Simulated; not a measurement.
# BiPO4 (P2_1/m): G0W0 under other settings

A base run on BiPO4 (P2_1/m), then changed inputs.

Main program and level: unnamed code; G0W0 on r2SCAN, plane waves, PAW; PAW set soft_1.

Most raw output is cut from this account.

### Step 1. The starting structure

Symmetry: P2_1/m, No. 11, monoclinic system. The conventional cell has a = 4.709 Å, b = 7.073 Å, c = 4.871 Å, α = 90.00°, β = 96.24°, γ = 90.00°. Nearest to Bi lie 6 O at 2.18 to 2.51 Å. Nearest to P lie 4 O at 1.53 to 1.55 Å. Nearest to O lie 1 P at 1.55 Å and 1 Bi at 2.18 Å. Nearest to O lie 1 P at 1.53 Å and 1 Bi at 2.37 Å. O has 1 P at 1.54 Å and 2 Bi at 2.36 to 2.51 Å nearest. Farther neighbours and most contacts between anions are not listed.

Geometry: measured cell, ions relaxed with r2SCAN. The runs that relaxed it are not among those shown. Spin-orbit coupling is left out unless a step names it.

### Step 2. The base run: 2×2×2 mesh, 411 empty bands, screening to 108 eV, PAW set soft_1 files

G0W0 replaces the xc potential by the self-energy, built once from these orbitals. Only a window of levels is corrected, while the sums run over the empty bands that the input names. This step takes PAW set soft_1 files.

The input, input.yaml:

```yaml
crystal:
  lattice:
    - [4.709, 0.0, 0.0]
    - [0.0, 7.073, 0.0]
    - [-0.5294454425, 0.0, 4.8421409029]
  atoms:
    - { symbol: Bi, position: [0.1649166619, 0.75, 0.1375081822] }
    - { symbol: Bi, position: [0.8350833381, 0.25, 0.8624918178] }
    - { symbol: P, position: [0.3079813141, 0.25, 0.3742077107] }
    - { symbol: P, position: [0.6920186859, 0.75, 0.6257922893] }
    - { symbol: O, position: [0.2369304934, 0.25, 0.6770108465] }
    - { symbol: O, position: [0.7630695066, 0.75, 0.3229891535] }
    - { symbol: O, position: [0.365178234, 0.75, 0.6061505741] }
    - { symbol: O, position: [0.634821766, 0.25, 0.3938494259] }
    - { symbol: O, position: [0.1753072584, 0.4203437256, 0.2096047843] }
    - { symbol: O, position: [0.8246927416, 0.9203437256, 0.7903952157] }
    - { symbol: O, position: [0.8246927416, 0.5796562744, 0.7903952157] }
    - { symbol: O, position: [0.1753072584, 0.0796562744, 0.2096047843] }
kpoints:
  mp_grid: { grid: [2, 2, 2] }
hamiltonian:
  xc: r2scan
  pseudopotentials: { kind: paw, paw: { folder: soft_1 } }
scf:
  occupations: { method: fixed }
gw:
  n_empty_bands: 411
  ecut_chi: 108
  qp_bands: [v4, c4]
  qp_kpoints: band_edges
  screening: { model: contour_deformation }
```

Launch:

```bash
> dft run input.yaml --threads 3 --pin off --max-ram 92160MiB --backend cuda --events-out ev --progress --plain --runs-dir out --devices 1 --max-vram 13GiB
```

It took 20 s on 1 × NVIDIA H100 80GB HBM3 (shared by 6 runs) with 3 threads of AMD EPYC 7R13 (Zen 3), shared host; peak memory 1.8 GiB; 33 s of CPU time.

Numbers from this step:

* bands summed: 455
* RPA ε∞ on this mesh (eigenvalues): 3.542, 3.689, 4.094
* plane waves in the screening matrix: 405
* q-points in the mesh: 8
* G0W0 gap on the mesh: 5.680 eV
* k of the valence top: 0, -0.5, -0.5
* k of the conduction bottom: 0, 0, -0.5
* starting gap on the mesh: 4.497 eV
* Z at the valence top: 0.7914
* Z at the conduction bottom: 0.8376
* least direct G0W0 gap on the computed points: 5.995 eV

The gap on the mesh goes from 4.50 eV to 5.68 eV, a correction of +1.18 eV. Between the two edge states, bare exchange in place of the xc potential would open the gap by 8.21 eV, and correlation takes back 7.03 eV.

### Step 3. Variant: low screening cutoff

Edit input.yaml of step 2 so:

```diff
@@ -26,4 +26,4 @@
 gw:
-  n_empty_bands: 411
-  ecut_chi: 108
+  n_empty_bands: 481
+  ecut_chi: 40
   qp_bands: [v4, c4]
```

The job ended after 18 s (1 × NVIDIA H100 80GB HBM3 (shared by 6 runs) with 3 threads; peak memory 1.7 GiB).

Against the base:

```csv
setting,base,variant
empty bands,411,481
screening cutoff (eV),108,40
```

```csv
quantity,variant,base
starting gap on the mesh,4.497,4.497
G0W0 gap on the mesh,5.620,5.680
least direct G0W0 gap on the computed points,5.937,5.995
Z at the valence top,0.804,0.791
Z at the conduction bottom,0.843,0.838
```

### Step 4. Variant: wider window of levels

Edit input.yaml of step 3 so:

```diff
@@ -26,6 +26,6 @@
 gw:
-  n_empty_bands: 481
-  ecut_chi: 40
-  qp_bands: [v4, c4]
-  qp_kpoints: band_edges
+  n_empty_bands: 366
+  ecut_chi: 100
+  qp_bands: [v8, c6]
+  qp_kpoints: [[0, 0, 0]]
   screening: { model: contour_deformation }
```

It took 17 s on 1 × NVIDIA H100 80GB HBM3 (shared by 6 runs) with 3 threads; peak memory 1.6 GiB.

Absolute levels on the run's own zero. QP, by row:

```csv
k index,band,KS (eV),Sigma_x (eV),Sigma_c (eV),Vxc (eV),Z,QP linearised (eV),QP (eV),source,doubts
0,37,4.143,-25.57,4.974,-19.85,0.7653,3.381,3.389,root,
0,38,4.498,-24.53,4.059,-19.84,0.7788,3.865,3.87,root,
0,39,4.515,-25.74,4.798,-20.26,0.7696,3.829,3.835,root,
0,40,4.76,-26.1,4.566,-20.94,0.7749,4.155,4.16,root,
0,41,5.068,-25.64,4.827,-20.13,0.7689,4.377,4.383,root,
0,42,5.075,-25.99,4.666,-20.73,0.7731,4.472,4.477,root,
0,43,5.181,-26.09,4.745,-20.76,0.7718,4.587,4.591,root,
0,44,5.518,-26.28,4.744,-20.97,0.7708,4.943,4.947,root,
0,45,11.8,-10.22,-3.763,-14.88,0.8306,12.7,12.7,root,
0,46,12.26,-10.76,-3.736,-15.5,0.8243,13.28,13.27,root,
0,47,12.88,-11.63,-3.547,-16.19,0.8197,13.9,13.89,root,
0,48,13.09,-11,-3.829,-15.87,0.8203,14.14,14.13,root,
0,49,13.17,-12.12,-3.692,-16.96,0.8135,14.34,14.32,root,
0,50,13.72,-11.91,-3.847,-16.87,0.813,14.84,14.83,root,
```

Against the base:

```csv
setting,base,variant
empty bands,411,366
screening cutoff (eV),108,100
levels asked,v4 to c4,v8 to c6
points asked,band edges,"[[0, 0, 0]]"
```

### Step 5. Outcome

| Quantity | Value |
| --- | --- |
| base | 5.68 eV, 20 s |
| low screening cutoff | 5.62 eV, 18 s |
| wider window of levels | direct gap at the listed points 7.75 eV, 17 s |

In words: Low screening cutoff: the gap moves by −0.06 eV; such settings are too crude to quote. The variant differs from the base in empty bands and screening cutoff together, so the change can't be laid to one of them. Wider window of levels: only the listed points were computed; the least direct gap there is 7.75 eV, with empty bands, screening cutoff, levels asked and points asked changed against the base. All runs here use a coarse mesh and modest cutoffs; they test settings and are not final values. The 2×2×2 mesh is coarse for this cell (its supercell is 9 Å along the shortest edge). The RPA ε∞ on it, from the r2SCAN start, is 3.54, 3.69 and 4.09; such meshes misread the long-range screening, most where the gap is narrow. Where an edge is built on 6p states of lead, bismuth or thallium, scalar-relativistic gaps usually stand too wide, by a few tenths to over one eV. The many-body steps are scalar-relativistic: spin-orbit coupling is not in them.

[Paths, hosts, dates, memory and timing lines, banners, echoed tables and standing remarks are left out of the program output.]

[Logs are printed without paths, hosts, clocks, repeated set-up lines and the standing remarks that a program may print on its own settings, such as how far it seeks lower states.]

[Runs of the session that timed out or met a known fault of the program may be left out.]

[Cells called generated may have been cut or substituted from an entry of the Crystallography Open Database or the Materials Project.]

[Hosts, paths, dates, database ids (printed as entryN), source tags and the programs' standing remarks are cut or masked in the printed files.]
